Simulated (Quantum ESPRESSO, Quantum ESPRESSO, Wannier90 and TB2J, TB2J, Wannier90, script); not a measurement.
# MnSe: a test of exchange couplings that could not be completed

Aim: exchange couplings of MnSe from a Wannier model, and a test of them on the energies of other orders.

Program: Quantum ESPRESSO, Wannier90 and TB2J. Level of theory: PBE with U = 4 eV on Mn, plane waves, collinear spins. Results are calculated unless marked as measured.

Most raw output is cut from this account.

The database entry behind the starting cell differs from later determinations by our own check (about 0.4 % short), so it need not match the best structure at ambient conditions.

## (1) The structure

The structure is cubic, space group Fm-3m (No. 225). Conventional cell: a = 5.440 Å, b = 5.440 Å, c = 5.440 Å, α = 90.00°, β = 90.00°, γ = 90.00°. Mn has 6 Se at 2.72 Å nearest. Nearest to Se lie 6 Mn at 2.72 Å. Farther neighbours and most contacts between anions are not listed.

The cell is taken from the Crystallography Open Database. 

## (2) Collinear state

Isotropic couplings come from the two spin channels of a collinear state, so this run has no spin–orbit coupling. It also sets the energy scale for the windows.

Starting order: parallel moments.

The input, scf.in:

```
&control
  calculation = 'scf', prefix = 'w', outdir = './tmp', pseudo_dir = './pseudo'
/
&system
  ibrav = 0, nat = 2, ntyp = 2
  ecutwfc = 82
  occupations = 'smearing', smearing = 'fd', degauss = 0.003675
  nbnd = 22
  nspin = 2
  starting_magnetization(1) = 0.450
/
&electrons
  conv_thr = 1e-09, mixing_beta = 0.4, mixing_mode = 'plain', electron_maxstep = 100
/
CELL_PARAMETERS angstrom
 0.00000000 2.72000000 2.72000000
 2.72000000 0.00000000 2.72000000
 2.72000000 2.72000000 0.00000000
ATOMIC_SPECIES
 Mn 1.0 Mn.upf
 Se 1.0 Se.upf
ATOMIC_POSITIONS crystal
 Mn 0.00000000 0.00000000 0.00000000
 Se 0.50000000 0.50000000 0.50000000
K_POINTS automatic
 7 7 7 0 0 0
HUBBARD ortho-atomic
 U Mn-3d 4.0
```

Launch:

```
OMP_NUM_THREADS=1 mpirun -n 4 pw.x -nk 4 -in scf.in > scf.out
```

The job ended after 11 s (4 MPI ranks of Intel Xeon Platinum 8375C at 2.90GHz (Ice Lake), shared host; 44 s of CPU time).

Read from the output:

| Quantity | Value |
| --- | --- |
| Fermi energy | 11.68 eV |
| magnetization | 5 μB |
| absolute magnetization | 5 μB |

Spin moment in the sphere by atom:

```csv
atom,spin moment in the sphere (μB)
Mn1,4.57
Se2,0.08
```

The run ends ferromagnetic, in the typed pattern.

## (3) States on the Wannier mesh

This interface needs every point of a uniform mesh, without symmetry, and many empty states for the outer window.

The input, nscf.in:

```
&control
  calculation = 'nscf', prefix = 'w', outdir = './tmp', pseudo_dir = './pseudo', verbosity = 'low'
/
&system
  ibrav = 0, nat = 2, ntyp = 2
  ecutwfc = 82
  occupations = 'smearing', smearing = 'fd', degauss = 0.003675
  nbnd = 26
  nspin = 2
  starting_magnetization(1) = 0.450
  nosym = .true., noinv = .true.
/
&electrons
  conv_thr = 1e-09, mixing_beta = 0.4, mixing_mode = 'plain', electron_maxstep = 100, diago_full_acc = .true.
/
CELL_PARAMETERS angstrom
 0.00000000 2.72000000 2.72000000
 2.72000000 0.00000000 2.72000000
 2.72000000 2.72000000 0.00000000
ATOMIC_SPECIES
 Mn 1.0 Mn.upf
 Se 1.0 Se.upf
ATOMIC_POSITIONS crystal
 Mn 0.00000000 0.00000000 0.00000000
 Se 0.50000000 0.50000000 0.50000000
K_POINTS crystal
125
 0.0000000000 0.0000000000 0.0000000000 0.00800000
 0.0000000000 0.0000000000 0.2000000000 0.00800000
 0.0000000000 0.0000000000 0.4000000000 0.00800000
 ... (the rest of the uniform mesh)
HUBBARD ortho-atomic
 U Mn-3d 4.0
```

Launch:

```
OMP_NUM_THREADS=1 mpirun -n 4 pw.x -nk 4 -in nscf.in > nscf.out
```

Wall time 46 s (4 MPI ranks).

## (4) The interface to Wannier90, spin up

Overlaps and projections are written for Wannier90; the same call with spin_component = 'down' serves the other channel.

The input, pw2wan.in:

```
&inputpp
  outdir = './tmp', prefix = 'w', seedname = 'w_up'
  write_mmn = .true., write_amn = .true., spin_component = 'up'
/
```

Launch:

```
OMP_NUM_THREADS=1 mpirun -n 4 pw2wannier90.x -in pw2wan.in > pw2wannier90_up.out
```

It took 11 s on 4 MPI ranks.

## (5) Wannier90, spin up

The subspace is chosen for smoothness across the zone with the frozen states kept; with no localisation steps the functions are the projections of the trial orbitals on that subspace.

The input, w_up.win:

```
num_wann = 10
num_bands = 17
exclude_bands = 1-9
dis_win_max = 21.81
dis_froz_max = 14.68
dis_num_iter = 200
dis_conv_tol = 1e-7
dis_mix_ratio = 0.8
num_iter = 0
conv_tol = 1e-6
conv_window = 4
num_print_cycles = 50
guiding_centres = true
write_hr = true
write_xyz = true
begin projections
f=0.000000,0.000000,0.000000:s;d
f=0.500000,0.500000,0.500000:s;p
end projections
begin unit_cell_cart
ang
 0.00000000 2.72000000 2.72000000
 2.72000000 0.00000000 2.72000000
 2.72000000 2.72000000 0.00000000
end unit_cell_cart
begin atoms_frac
Mn 0.00000000 0.00000000 0.00000000
Se 0.50000000 0.50000000 0.50000000
end atoms_frac
mp_grid = 5 5 5
begin kpoints
 0.0000000000 0.0000000000 0.0000000000
 0.0000000000 0.0000000000 0.2000000000
 0.0000000000 0.0000000000 0.4000000000
 ... (the rest of the uniform mesh)
end kpoints
```

Launch:

```
OMP_NUM_THREADS=1 mpirun -n 4 wannier90.x w_up > wannier90_up.out
```

Numbers from this step:

```
gauge-invariant spread : 13.29 Å²
diagonal spread        : 18.85 Å²
off-diagonal spread    : 7.291 Å²
total spread           : 39.42 Å²
```

Interpolated by postw90 (geninterp) along a path through the zone, the model misses the run's bands near the Fermi energy by 94 meV r.m.s. (269 meV at most).

## (6) Wannier90, spin down

w_dn.win is the same file as w_up.win; the overlaps are those of the other spin channel.

Launch:

```
OMP_NUM_THREADS=1 mpirun -n 4 wannier90.x w_dn > wannier90_dn.out
```

Read from the output:

```yaml
gauge_invariant_spread: 13.76 Å²
diagonal_spread: 1.471 Å²
off_diagonal_spread: 3.894 Å²
total_spread: 19.13 Å²
```

Interpolated by postw90 (geninterp) along a path through the zone, the model misses the run's bands near the Fermi energy by 32 meV r.m.s. (145 meV at most).

## (7) Couplings by TB2J

Launch:

```
OMP_NUM_THREADS=1 wann2J.py --posfile POSCAR --efermi 11.6763 --kmesh 7 7 7 --elements Mn --prefix_up w_up --prefix_down w_dn --emin -15.7 --nz 60 --rcut 8 --np 1 --output_path TB2J_results > tb2j.out
```

The first shells as TB2J gives them (meV; mean, least and largest), not tested:

```csv
pair,distance (Å),pairs,mean,least,largest
Mn-Mn,3.847,12,-0.210,-0.210,-0.210
Mn-Mn,5.440,6,-1.71,-1.71,-1.71
Mn-Mn,6.663,24,-0.0742,-0.0752,-0.0731
```

## (8) Order ferro +

The input, order.in:

```
&control
  calculation = 'scf', prefix = 'w', outdir = './tmp', pseudo_dir = './pseudo'
/
&system
  ibrav = 0, nat = 2, ntyp = 2
  ecutwfc = 82
  occupations = 'smearing', smearing = 'fd', degauss = 0.003675
  nspin = 2
  starting_magnetization(1) = 0.450
/
&electrons
  conv_thr = 1e-07, mixing_beta = 0.25, mixing_mode = 'local-TF', electron_maxstep = 100
/
CELL_PARAMETERS angstrom
 0.00000000 2.72000000 2.72000000
 2.72000000 0.00000000 2.72000000
 2.72000000 2.72000000 0.00000000
ATOMIC_SPECIES
 Mn 1.0 Mn.upf
 Se 1.0 Se.upf
ATOMIC_POSITIONS crystal
 Mn 0.00000000 0.00000000 0.00000000
 Se 0.50000000 0.50000000 0.50000000
K_POINTS automatic
 10 10 10 0 0 0
HUBBARD ortho-atomic
 U Mn-3d 4.0
```

Launch:

```
OMP_NUM_THREADS=1 mpirun -n 4 pw.x -nk 4 -in order.in > order.out
```

It took 30 s on 4 MPI ranks.

The run ends ferromagnetic, with a largest moment of 4.57 μB and -0.001 eV an atom from the first run.

## (9) Order antiferro q=(0,1/2,1/2) +−

The input, order.in:

```
&control
  calculation = 'scf', prefix = 'w', outdir = './tmp', pseudo_dir = './pseudo'
/
&system
  ibrav = 0, nat = 4, ntyp = 3
  ecutwfc = 82
  occupations = 'smearing', smearing = 'fd', degauss = 0.003675
  nspin = 2
  starting_magnetization(1) = 0.450
  starting_magnetization(2) = -0.450
/
&electrons
  conv_thr = 1e-07, mixing_beta = 0.25, mixing_mode = 'local-TF', electron_maxstep = 100
/
CELL_PARAMETERS angstrom
 0.00000000 2.72000000 2.72000000
 5.44000000 0.00000000 5.44000000
 5.44000000 2.72000000 2.72000000
ATOMIC_SPECIES
 Mn1 1.0 Mn.upf
 Mn2 1.0 Mn.upf
 Se 1.0 Se.upf
ATOMIC_POSITIONS crystal
 Mn1 0.00000000 0.00000000 0.00000000
 Mn2 0.00000000 0.50000000 0.00000000
 Se 0.50000000 0.00000000 0.50000000
 Se 0.50000000 0.50000000 0.50000000
K_POINTS automatic
 10 10 10 0 0 0
HUBBARD ortho-atomic
 U Mn1-3d 4.0
 U Mn2-3d 4.0
```

Run time: 9.2 min. Hardware: 4 MPI ranks.

The run ends antiferromagnetic, with a largest moment of 4.55 μB and -0.008 eV an atom from the first run.

## (10) Order antiferro q=(0,0,1/2) +−

This run holds the same structure in another cell (b 7.693 → 3.847 Å, c 6.663 → 7.693 Å, α 30.0 → 60.0°, β 54.7 → 60.0°).

Changes to order.in since step 9:

```diff
@@ -16,4 +16,4 @@
  0.00000000 2.72000000 2.72000000
- 5.44000000 0.00000000 5.44000000
- 5.44000000 2.72000000 2.72000000
+ 2.72000000 0.00000000 2.72000000
+ 5.44000000 5.44000000 0.00000000
 ATOMIC_SPECIES
@@ -24,7 +24,7 @@
  Mn1 0.00000000 0.00000000 0.00000000
- Mn2 0.00000000 0.50000000 0.00000000
- Se 0.50000000 0.00000000 0.50000000
- Se 0.50000000 0.50000000 0.50000000
+ Mn2 0.00000000 0.00000000 0.50000000
+ Se 0.50000000 0.50000000 0.25000000
+ Se 0.50000000 0.50000000 0.75000000
 K_POINTS automatic
- 10 10 10 0 0 0
+ 10 10 5 0 0 0
 HUBBARD ortho-atomic
```

It took 2.3 min on 4 MPI ranks.

The run ends antiferromagnetic, with a largest moment of 4.48 μB and -0.023 eV an atom from the first run.

## (11) Summary of results

| Property | Result |
| --- | --- |
| test of the couplings | not completed |

What this shows: The Wannier model misses the run's bands near the Fermi energy by more than the limits of 50 meV r.m.s. or 400 meV, so its couplings aren't tested.

[Logs and program files are shortened in this print: banners, set-up blocks, solver, clock and traceback lines can be left out without a mark of their own.]

[Logs are printed without paths, hosts, clocks, repeated set-up lines and the standing remarks that a program may print on its own settings, such as how far it seeks lower states.]

[Hosts, paths, dates, database ids (printed as entryN), source tags and the programs' standing remarks are cut or masked in the printed files.]

[Where a cell is said to come from a database of computed structures, the database is the Materials Project.]

[Lattice constants of own cells that a recipe calls measured were typed without a cited source.]

[This study's Quantum ESPRESSO runs used version 7.5.]
